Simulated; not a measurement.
# TiPbS3 (model structure): what the settings do to the optical spectrum

Aim: to see which settings the spectrum of TiPbS3 (model structure) depends on, and what each costs. The cell was made here by substitution or stacking, whether or not such a phase is known. It was built so: All Hf replaced by Ti and O replaced by S in the Pm-3m structure of HfPbO3.

Program: an electronic-structure code. Level of theory: DFT, PBE, plane-wave PAW, default files, scalar-relativistic, independent-particle optical response without local fields. Results are calculated unless marked as measured.

### 1. The structure

It takes space group Pm-3m (No. 221, cubic). The conventional cell has a = 4.890 Å, b = 4.890 Å, c = 4.890 Å, α = 90.00°, β = 90.00°, γ = 90.00°. Pb has 12 S at 3.46 Å nearest. Nearest to Ti lie 6 S at 2.45 Å. Nearest to S lie 2 Ti at 2.45 Å. All Hf replaced by Ti and O replaced by S in the Pm-3m structure of HfPbO3. Farther neighbours and most contacts between anions are not listed.

Coordinates:

```cif
data_structure
_symmetry_space_group_name_H-M 'Pm-3m'
_symmetry_Int_Tables_number 221
_cell_length_a 4.8905
_cell_length_b 4.8905
_cell_length_c 4.8905
_cell_angle_alpha 90.000
_cell_angle_beta 90.000
_cell_angle_gamma 90.000
_cell_volume 116.97
loop_
_atom_site_label
_atom_site_type_symbol
_atom_site_symmetry_multiplicity
_atom_site_Wyckoff_symbol
_atom_site_fract_x
_atom_site_fract_y
_atom_site_fract_z
_atom_site_occupancy
Pb1 Pb 1 a 0.00000 0.00000 0.00000 1
Ti1 Ti 1 b 0.50000 0.50000 0.50000 1
S1 S 3 c 0.50000 0.50000 0.00000 1
```

### 2. Relaxation

The structure was built or cut out here, so it is relaxed before any spectrum is computed.

This step: DFT, PBE, plane-wave PAW, default files, scalar-relativistic, relaxation.

File input.yaml:

```yaml
crystal:
  lattice:
    - [4.89049671, 0.0, 0.0]
    - [0.0, 4.89049671, 0.0]
    - [0.0, 0.0, 4.89049671]
  atoms:
    - { symbol: Pb, position: [0.0, 0.0, 0.0] }
    - { symbol: Ti, position: [0.5, 0.5, 0.5] }
    - { symbol: S, position: [0.5, 0.5, 0.0] }
    - { symbol: S, position: [0.5, 0.0, 0.5] }
    - { symbol: S, position: [0.0, 0.5, 0.5] }
kpoints:
  mp_grid: { grid: [5, 5, 5] }
scf:
  occupations: { method: fermi_dirac, width: 0.05 }
hamiltonian:
  xc: pbe
  pseudopotentials: { kind: paw }
output:
  forces: true
  stress: true
relax:
  f_tol: 0.02
  max_steps: 50
  cell: {}
```

Launch:

```console
$ dft run input.yaml --threads 4 --pin off --max-ram 8192MiB --backend cpu --events-out ev --progress --plain --runs-dir out
```

Numbers of over 12 decimals in the logs are rounded to 6 here.

The program printed:

```text
Engine: dft, aarch64-unknown-linux-gnu
Pseudopotentials: kind: paw
Pseudopotential: Pb, paw, valence charge 14, recommended cutoff 420 eV (normal), Pb.paw
Pseudopotential: Ti, paw, valence charge 12, recommended cutoff 420 eV (normal), Ti.paw
Pseudopotential: S, paw, valence charge 6, recommended cutoff 420 eV (normal), S.paw
Functional definition: PBE
  parameter kappa = 0.804
[...]
F+E_penalty+E_count = -17116.13159728 eV   max|allowed force component| = 1.683e-30 eV/Å   (the final SCF, on the basis selected at the relaxed cell)
  cell:  # Å, volume = 108.7210 Å³
    - [4.772777, 0, 0.0]
    - [0, 4.772777, 0.0]
    - [0.0, 0.0, 4.772777]
  atoms:
    - { symbol: Pb, position: [0, 0, 0] }
    - { symbol: Ti, position: [0.5, 0.5, 0.5] }
    - { symbol: S, position: [0.5, 0.5, 0] }
    - { symbol: S, position: [0.5, 0, 0.5] }
    - { symbol: S, position: [0, 0.5, 0.5] }
[key lines of the parts left out:]
SCF converged after 6 iterations
Free energy (F): -17116.131597 eV
Fermi energy:    8.271984 eV
P = ⅓ Tr σ = 0.0296 GPa (0.296 kbar)
```

It took 2.1 s on 4 threads of Arm Neoverse V1, shared host; peak memory 0.44 GiB.

The steps of the relaxation:

```csv
step,energy less that of the first step (eV),largest force component (eV/Å),pressure (GPa),volume (Å³)
1,0.0000,0.0000,-4.81,116.97
2,-0.1317,0.0000,0.03,108.72
3*,-0.1311,0.0000,0.03,108.72
```

Relaxation steps marked * repeat the geometry before them on a plane-wave basis chosen anew for their cell, so energy and pressure can jump there.

The run keeps the 48 symmetry operations that it works with, so distortions that break them were not tested.

```csv
"conventional cell, symmetrised",before,after,change
a (Å),4.890,4.773,-2.4 %
b (Å),4.890,4.773,-2.4 %
c (Å),4.890,4.773,-2.4 %
volume (Å³/atom),23.39,21.74,-7.0 %
```

Final coordinates:

```cif
data_structure
_symmetry_space_group_name_H-M 'P 1'
_symmetry_Int_Tables_number 1
_cell_length_a 4.7728
_cell_length_b 4.7728
_cell_length_c 4.7728
_cell_angle_alpha 90.000
_cell_angle_beta 90.000
_cell_angle_gamma 90.000
_cell_volume 108.72
loop_
_atom_site_label
_atom_site_type_symbol
_atom_site_fract_x
_atom_site_fract_y
_atom_site_fract_z
_atom_site_occupancy
Pb1 Pb 0.00000 0.00000 0.00000 1
Ti2 Ti 0.50000 0.50000 0.50000 1
S3 S 0.50000 0.50000 0.00000 1
S4 S 0.50000 0.00000 0.50000 1
S5 S 0.00000 0.50000 0.50000 1
```

The relaxation ends with a pressure of 0.03 GPa.

### 3. Spectrum

The spectrum is a sum over vertical transitions between filled and empty bands at the fixed density, so many empty bands are needed.

This step: DFT, PBE, plane-wave PAW, default files, scalar-relativistic, independent-particle optical response without local fields.

File input.yaml:

```yaml
crystal:
  lattice:
    - [4.7727773895, 0.0, 0.0]
    - [0.0, 4.7727773895, 0.0]
    - [0.0, 0.0, 4.7727773895]
  atoms:
    - { symbol: Pb, position: [0.0, 0.0, 0.0] }
    - { symbol: Ti, position: [0.5, 0.5, 0.5] }
    - { symbol: S, position: [0.5, 0.5, 0.0] }
    - { symbol: S, position: [0.5, 0.0, 0.5] }
    - { symbol: S, position: [0.0, 0.5, 0.5] }
kpoints:
  mp_grid: { grid: [6, 6, 6] }
scf:
  occupations: { method: fermi_dirac, width: 0.05 }
hamiltonian:
  xc: pbe
  pseudopotentials: { kind: paw }
output:
  optics:
    e_range: [0, 22]
    de: 0.05
    sigma: 0.2
    drude_damping: 0.1
    nscf_kmesh: { grid: [10, 10, 10] }
    bands: { spectra_wanted_up_to: 22 }
```

The program printed:

```text
[...]
Crystal: 5 atoms, lattice volume = 108.721 Å³
Basis set: ecut = 420 eV, 2103 PW (Γ)
Bands: 27, of which v1, the nominal top of the filled ones, is band 22 counted from 1 (21 counted from 0)
[...]
k-points: 20 of 216
[...]
SCF 1 converged in 9 iterations: F = -17116.154912 eV  dr2 = 3.05e-12
[...]
SCF converged after 9 iterations
Free energy (F): -17116.154912 eV
[...]
Fermi energy:    8.341184 eV
[...]
(head of the table of spectra)
# intraband_term = drude
# n_periodic_directions = 3
# eps1_interband_at_0(xx yy zz xy xz yz) = 26.436504 26.436504 26.436504 0.000000 -0.000000 0.000000
# eps1_interband_at_0_completed(xx yy zz) = 26.467883 26.467883 26.467883
# k_sum = mesh_cells
# eps2_relative_error = 0.0007
# drude_weight_relative_error = 0.0103
# eps1_interband_at_0_relative_error = 0.0155
# f_sum_interband_n_eff(xx yy zz) = 36.305644 36.305644 36.305644
# f_sum_interband_n_eff_momentum_only(xx yy zz) = 33.166964 33.166964 33.166964
# fermi_ev = 8.388357
# fermi_mp_grid = 10 10 10
# fermi_mp_shift = 0 0 0
# occupation_method = fermi_dirac
# smearing_width_ev = 5e-2
# drude_damping_ev = 1e-1
# drude_plasma_energy_squared_ev2(xx yy zz xy xz yz) = 3.795869 3.795869 3.795869 0.000000 0.000000 0.000000
# drude_plasma_energy_ev(xx yy zz) = 1.948299 1.948299 1.948299
# f_sum_intraband_n_eff(xx yy zz) = 0.299302 0.299302 0.299302
# f_sum_n_eff(xx yy zz) = 36.604946 36.604946 36.604946 of n_electrons = 44.000000
```

Run time: 60 s. Hardware: 4 threads; peak memory 1.9 GiB; 3.9 min of CPU time.

Numbers from this step:

```
main peak of the optical conductivity above 1 eV, first axis : 1.673 eV
Drude plasma energy, first axis                              : 1.948 eV
bands summed                                                 : 89
spectra valid up to                                          : 30.51 eV
program's estimate of the k-sum error in Im epsilon          : 0.07 %
electrons in the f-sum                                       : 36.60
```

The Im ε, any direction has structure finer than the step of the table below, so its rows give means over 1 eV, whole bins alone (the curve runs from 0.3 to 22 eV). Peaks (eV: height): 1.6: 32.7.

The Im ε, any direction by photon energy; means over each step:

```csv
photon energy (eV),"Im ε, any direction"
1,11.7
2,22.0
3,10.7
4,9.98
5,8.15
6,3.84
7,2.61
8,3.89
9,3.03
10,2.96
11,3.08
12,2.36
13,2.06
14,1.34
15,0.903
16,0.682
17,0.367
18,0.282
19,0.532
20,0.499
21,0.498
```

### 4. Sum at the mesh points, 9×9×9

How good is the plain sum over mesh points?

input.yaml: that of step 3 with these lines changed.

```diff
@@ -24,3 +24,4 @@
     drude_damping: 0.1
-    nscf_kmesh: { grid: [10, 10, 10] }
+    nscf_kmesh: { grid: [9, 9, 9] }
+    kdotp_interpolation: "off"
     bands: { spectra_wanted_up_to: 22 }
```

The program printed:

```text
[...]
Crystal: 5 atoms, lattice volume = 108.721 Å³
Basis set: ecut = 420 eV, 2103 PW (Γ)
Bands: 27, of which v1, the nominal top of the filled ones, is band 22 counted from 1 (21 counted from 0)
[...]
k-points: 20 of 216
[...]
SCF 1 converged in 9 iterations: F = -17116.154912 eV  dr2 = 3.05e-12
[...]
SCF converged after 9 iterations
Free energy (F): -17116.154912 eV
[...]
Fermi energy:    8.341184 eV
[...]
(head of the table of spectra)
# intraband_term = drude
# n_periodic_directions = 3
[...]
# eps1_interband_at_0_completed(xx yy zz) = 30.171769 30.171769 30.171769
# k_sum = mesh_points (output.optics.kdotp_interpolation: off)
# f_sum_interband_n_eff(xx yy zz) = 35.115174 35.115174 35.115174
# f_sum_interband_n_eff_momentum_only(xx yy zz) = 32.695947 32.695947 32.695947
# fermi_ev = 8.395410
# fermi_mp_grid = 9 9 9
# fermi_mp_shift = 0 0 0
# occupation_method = fermi_dirac
# smearing_width_ev = 5e-2
# intraband_participation_number = 139.377024 of 729 mesh points
# intraband_mesh_spread = 0.994120
# drude_damping_ev = 1e-1
[...]
# drude_plasma_energy_ev(xx yy zz) = 1.313053 1.313053 1.313053
# intraband_mesh_error_estimate(xx yy zz lowest highest) = -0.610415 -0.610415 -0.610415 -0.610415 -0.610415
# f_sum_intraband_n_eff(xx yy zz) = 0.135945 0.135945 0.135945
# f_sum_n_eff(xx yy zz) = 35.251514 35.251514 35.251514 of n_electrons = 44.000000
```

The job ended after 11 s (4 threads; peak memory 0.62 GiB; 39 s of CPU time).

Read-outs, printed or worked out from the files:

| Item | Value |
| --- | --- |
| Drude plasma energy, first axis | 1.313 eV |
| bands summed | 82 |
| spectra valid up to | 28.85 eV |
| electrons in the f-sum | 35.25 |

Bands touch or overlap by little at this level, so the carriers are few and their weight hangs on smearing, mesh and functional. The sum runs over mesh points 0.15 Å⁻¹ apart with no interpolation, so peaks are partly noise of the mesh, and the Drude plasma energy, a sum over the Fermi surface, isn't converged.

The runs together. Im ε against photon energy; read off at these points:

```csv
photon energy (eV),base run,"sum at the mesh points, 9×9×9"
0.50,3.55,2.23
1.00,9.74,2.67
1.50,30.0,34.0
1.60,32.7,32.1
2.00,20.2,23.1
2.50,12.4,12.1
3.00,11.0,10.1
3.50,9.22,9.25
4.00,10.1,9.51
4.50,9.98,10.8
5.00,8.26,8.16
5.50,6.15,5.92
6.00,3.56,3.73
6.50,2.41,2.71
7.00,2.29,2.09
7.50,3.93,3.84
8.00,4.05,3.56
8.50,2.79,3.19
9.00,2.99,2.58
9.50,3.59,3.65
10.00,2.84,3.01
10.50,2.65,2.44
11.00,3.22,3.06
11.50,2.91,2.75
12.00,2.32,2.33
12.50,2.11,2.17
13.00,2.09,1.99
13.50,1.85,1.89
14.00,1.31,1.21
14.50,1.02,1.08
15.00,0.893,0.915
15.50,0.793,0.765
16.00,0.719,0.751
16.50,0.485,0.434
17.00,0.367,0.403
17.50,0.258,0.230
18.00,0.257,0.278
18.50,0.419,0.403
19.00,0.567,0.568
19.50,0.408,0.437
20.00,0.494,0.448
20.50,0.652,0.630
21.00,0.508,0.475
21.50,0.273,0.261
22.00,0.171,0.163
```

The Drude plasma energy along the first axis goes from 1.95 to 1.31 eV, in 18 % of the base run's time.

### 5. Norm-conserving files

Against step 3, at the same geometry, the potentials and the cutoff change.

Another family of potentials for the same physics.

This step: DFT, PBE, plane waves, norm-conserving files, scalar-relativistic, independent-particle optical response without local fields.

input.yaml: that of step 4 with these lines changed.

```diff
@@ -17,3 +17,3 @@
   xc: pbe
-  pseudopotentials: { kind: paw }
+  pseudopotentials: { kind: nc }
 output:
@@ -24,4 +24,3 @@
     drude_damping: 0.1
-    nscf_kmesh: { grid: [9, 9, 9] }
-    kdotp_interpolation: "off"
+    nscf_kmesh: { grid: [10, 10, 10] }
     bands: { spectra_wanted_up_to: 22 }
```

The cutoff isn't typed and follows the default for these files.

The program printed:

```text
[...]
Crystal: 5 atoms, lattice volume = 108.721 Å³
Basis set: ecut = 1155 eV, 9771 PW (Γ)
Bands: 27, of which v1, the nominal top of the filled ones, is band 22 counted from 1 (21 counted from 0)
[...]
k-points: 20 of 216
[...]
SCF 1 converged in 12 iterations: F = -4775.184362 eV  dr2 = 9.26e-8
[...]
SCF converged after 12 iterations
Free energy (F): -4775.184362 eV
[...]
Fermi energy:    8.470691 eV
[...]
(head of the table of spectra)
# intraband_term = drude
# n_periodic_directions = 3
[...]
# eps1_interband_at_0_completed(xx yy zz) = 26.353286 26.353286 26.353286
# k_sum = mesh_cells
# eps2_relative_error = 0.0008
# drude_weight_relative_error = 0.0131
# eps1_interband_at_0_relative_error = 0.0151
# f_sum_interband_n_eff(xx yy zz) = 36.808549 36.808549 36.808549
# f_sum_interband_n_eff_momentum_only(xx yy zz) = 45.659865 45.659865 45.659865
# fermi_ev = 8.517715
# fermi_mp_grid = 10 10 10
# fermi_mp_shift = 0 0 0
# occupation_method = fermi_dirac
# smearing_width_ev = 5e-2
# drude_damping_ev = 1e-1
[...]
# drude_plasma_energy_ev(xx yy zz) = 1.935210 1.935210 1.935210
# f_sum_intraband_n_eff(xx yy zz) = 0.295294 0.295294 0.295294
# f_sum_n_eff(xx yy zz) = 37.103843 37.103843 37.103843 of n_electrons = 44.000000
```

Elapsed: 2.4 min, on 4 threads; peak memory 2.9 GiB.

Numbers from this step:

```
main peak of the optical conductivity above 1 eV, first axis : 1.676 eV
Drude plasma energy, first axis                              : 1.935 eV
bands summed                                                 : 89
spectra valid up to                                          : 30.53 eV
program's estimate of the k-sum error in Im epsilon          : 0.08 %
electrons in the f-sum                                       : 37.10
```

The runs together. The Im ε by photon energy; read off at these points:

```csv
photon energy (eV),base run,norm-conserving files
0.50,3.55,3.50
1.00,9.74,9.70
1.50,30.0,29.8
1.60,32.7,32.6
1.65,32.6,32.6
2.00,20.2,20.2
2.50,12.4,12.4
3.00,11.0,11.0
3.50,9.22,9.18
4.00,10.1,10.1
4.50,9.98,9.99
5.00,8.26,8.26
5.50,6.15,6.18
6.00,3.56,3.59
6.50,2.41,2.42
7.00,2.29,2.30
7.50,3.93,3.91
8.00,4.05,4.07
8.50,2.79,2.80
9.00,2.99,2.98
9.50,3.59,3.57
10.00,2.84,2.87
10.50,2.65,2.65
11.00,3.22,3.23
11.50,2.91,2.94
12.00,2.32,2.34
12.50,2.11,2.13
13.00,2.09,2.12
13.50,1.85,1.88
14.00,1.31,1.34
14.50,1.02,1.04
15.00,0.893,0.907
15.50,0.793,0.808
16.00,0.719,0.735
16.50,0.485,0.498
17.00,0.367,0.378
17.50,0.258,0.265
18.00,0.257,0.263
18.50,0.419,0.427
19.00,0.567,0.584
19.50,0.408,0.422
20.00,0.494,0.509
20.50,0.652,0.675
21.00,0.508,0.525
21.50,0.273,0.282
22.00,0.171,0.176
```

The conductivity's main peak above 1 eV goes from 1.67 to 1.68 eV and the Drude plasma energy along the first axis goes from 1.95 to 1.94 eV, at 2.4 times the base run's time.

### 6. All-electron LAPW

An all-electron basis checks the pseudopotential approximation; it sums at mesh points, without interpolation.

This step: DFT, PBE, all-electron LAPW, scalar-relativistic, independent-particle optical response without local fields.

input.yaml: that of step 5 with these lines changed.

```diff
@@ -17,3 +17,3 @@
   xc: pbe
-  pseudopotentials: { kind: nc }
+  pseudopotentials: { kind: all_electron, lapw: {} }
 output:
```

The program printed:

```text
[...]
Crystal: 5 atoms, lattice volume = 108.721 Å³
Basis set: ecut = 302.934157 eV, 1309 PW (Γ), exchange–correlation at level 2
Bands: 64, of which v1, the nominal top of the filled ones, is band 53 counted from 1 (52 counted from 0)
[...]
k-points: 20 of 216
[...]
SCF 1 converged in 12 iterations: F = -623891.840215 eV  dr2 = 2.03e-12
[...]
SCF converged after 12 iterations
Free energy (F): -623891.840215 eV
[...]
Fermi energy:    10.181674 eV
[...]
(head of the table of spectra)
# intraband_term = drude
# n_periodic_directions = 3
[...]
# f_sum_interband_n_eff(xx yy zz) = 44.704534 44.704534 44.704534
# fermi_ev = 10.234777
# fermi_mp_grid = 10 10 10
# fermi_mp_shift = 0 0 0
# occupation_method = fermi_dirac
# smearing_width_ev = 5e-2
# intraband_participation_number = 195.869178 of 1000 mesh points
# intraband_mesh_spread = 1.017191
# drude_damping_ev = 1e-1
[...]
# drude_plasma_energy_ev(xx yy zz) = 1.428173 1.428173 1.428173
[...]
# f_sum_intraband_n_eff(xx yy zz) = 0.160828 0.160828 0.160828
# f_sum_n_eff(xx yy zz) = 44.865404 44.865404 44.865404 of n_electrons = 106.000000
# n_bands = 137
# n_bands_set_by = photon_energy
# valid_up_to_ev = 37.756677
```

Wall time 1.9 min (4 threads); peak memory 1.3 GiB.

Read-outs, printed or worked out from the files:

- Drude plasma energy, first axis: 1.428 eV
- bands summed: 137
- spectra valid up to: 37.76 eV
- electrons in the f-sum: 44.87

Bands touch or overlap by little at this level, so the carriers are few and their weight hangs on smearing, mesh and functional. The sum runs over mesh points 0.13 Å⁻¹ apart with no interpolation, so peaks are partly noise of the mesh, and the Drude plasma energy, a sum over the Fermi surface, isn't converged.

The runs together. Table of Im ε by photon energy; read off at these points:

```csv
photon energy (eV),base run,all-electron LAPW
0.50,3.55,2.38
1.00,9.74,4.21
1.50,30.0,29.0
1.60,32.7,28.0
2.00,20.2,22.9
2.50,12.4,13.5
3.00,11.0,9.73
3.50,9.22,8.90
4.00,10.1,9.69
4.50,9.98,9.85
5.00,8.26,8.72
5.50,6.15,5.80
6.00,3.56,3.75
6.50,2.41,2.38
7.00,2.29,2.35
7.50,3.93,4.42
8.00,4.05,3.97
8.50,2.79,3.07
9.00,2.99,2.95
9.50,3.59,3.53
10.00,2.84,2.91
10.50,2.65,2.66
11.00,3.22,3.35
11.50,2.91,2.85
12.00,2.32,2.30
12.50,2.11,2.09
13.00,2.09,2.08
13.50,1.85,1.86
14.00,1.31,1.28
14.50,1.02,1.01
15.00,0.893,0.888
15.50,0.793,0.748
16.00,0.719,0.666
16.50,0.485,0.515
17.00,0.367,0.344
17.50,0.258,0.283
18.00,0.257,0.253
18.50,0.419,0.406
19.00,0.567,0.575
19.50,0.408,0.410
20.00,0.494,0.493
20.50,0.652,0.629
21.00,0.508,0.529
21.50,0.273,0.278
22.00,0.171,0.170
```

The Drude plasma energy along the first axis goes from 1.95 to 1.43 eV, at 1.9 times the base run's time. Part of this change is the error of a sum at mesh points without interpolation, not the method.

### 7. Cost and result

Times are for 4 threads of Arm Neoverse V1, shared host. Results by setting:

```csv
no.,run,"Drude plasma energy, first axis (eV)",time,memory (GiB)
1,spectrum,1.948,60 s,1.9
2,"sum at the mesh points, 9×9×9 (k not converged)",1.313,11 s,0.62
3,norm-conserving files,1.935,2.4 min,2.9
4,all-electron LAPW (k not converged),1.428,1.9 min,1.3
```

### 8. Results

| Item | Value |
| --- | --- |
| main peak of the optical conductivity above 1 eV, first axis | 1.67 eV |
| Drude plasma energy, first axis | 1.95 eV |

**Reading.** The Drude plasma energy along the first axis moves most in “sum at the mesh points, 9×9×9” (-33 %) and “all-electron LAPW” (-27 %, partly through the sum over k). It changes by under 1 % in “norm-conserving files”. Along x the bare Drude plasma energy is 1.9 eV; Re ε first rises through zero at 0.41 eV, far lower, because interband transitions screen the carriers. Im ε is 6.4 there, so the loss peak at that energy is weak. Across the runs of step 7 the Drude plasma energy, first axis runs from 1.31 eV (sum at the mesh points, 9×9×9 (k not converged)) to 1.95 eV (spectrum), while the wall time spans a factor of 13. In the base run ε includes the program's bounded estimate of what the bands above those summed add. The carriers' damping of 0.1 eV is typed, not computed; at 0.8 eV the carriers give 16 % of Im ε along the first axis; the rest comes from the sum over bands, which at low energy also holds close bands and the noise of the mesh. The run has no spin polarisation; magnetic order or correlation, untested here, could change the spectrum. Spin-orbit coupling is left out although heavy atoms are present. The Fermi-Dirac width of 0.05 eV acts as an electron temperature of 580 K in the carriers' term.

[Logs are printed without paths, hosts, clocks, repeated set-up lines and the standing remarks that a program may print on its own settings, such as how far it seeks lower states.]

[Hosts, paths, dates, database ids (printed as entryN), source tags and the programs' standing remarks are cut or masked in the printed files.]
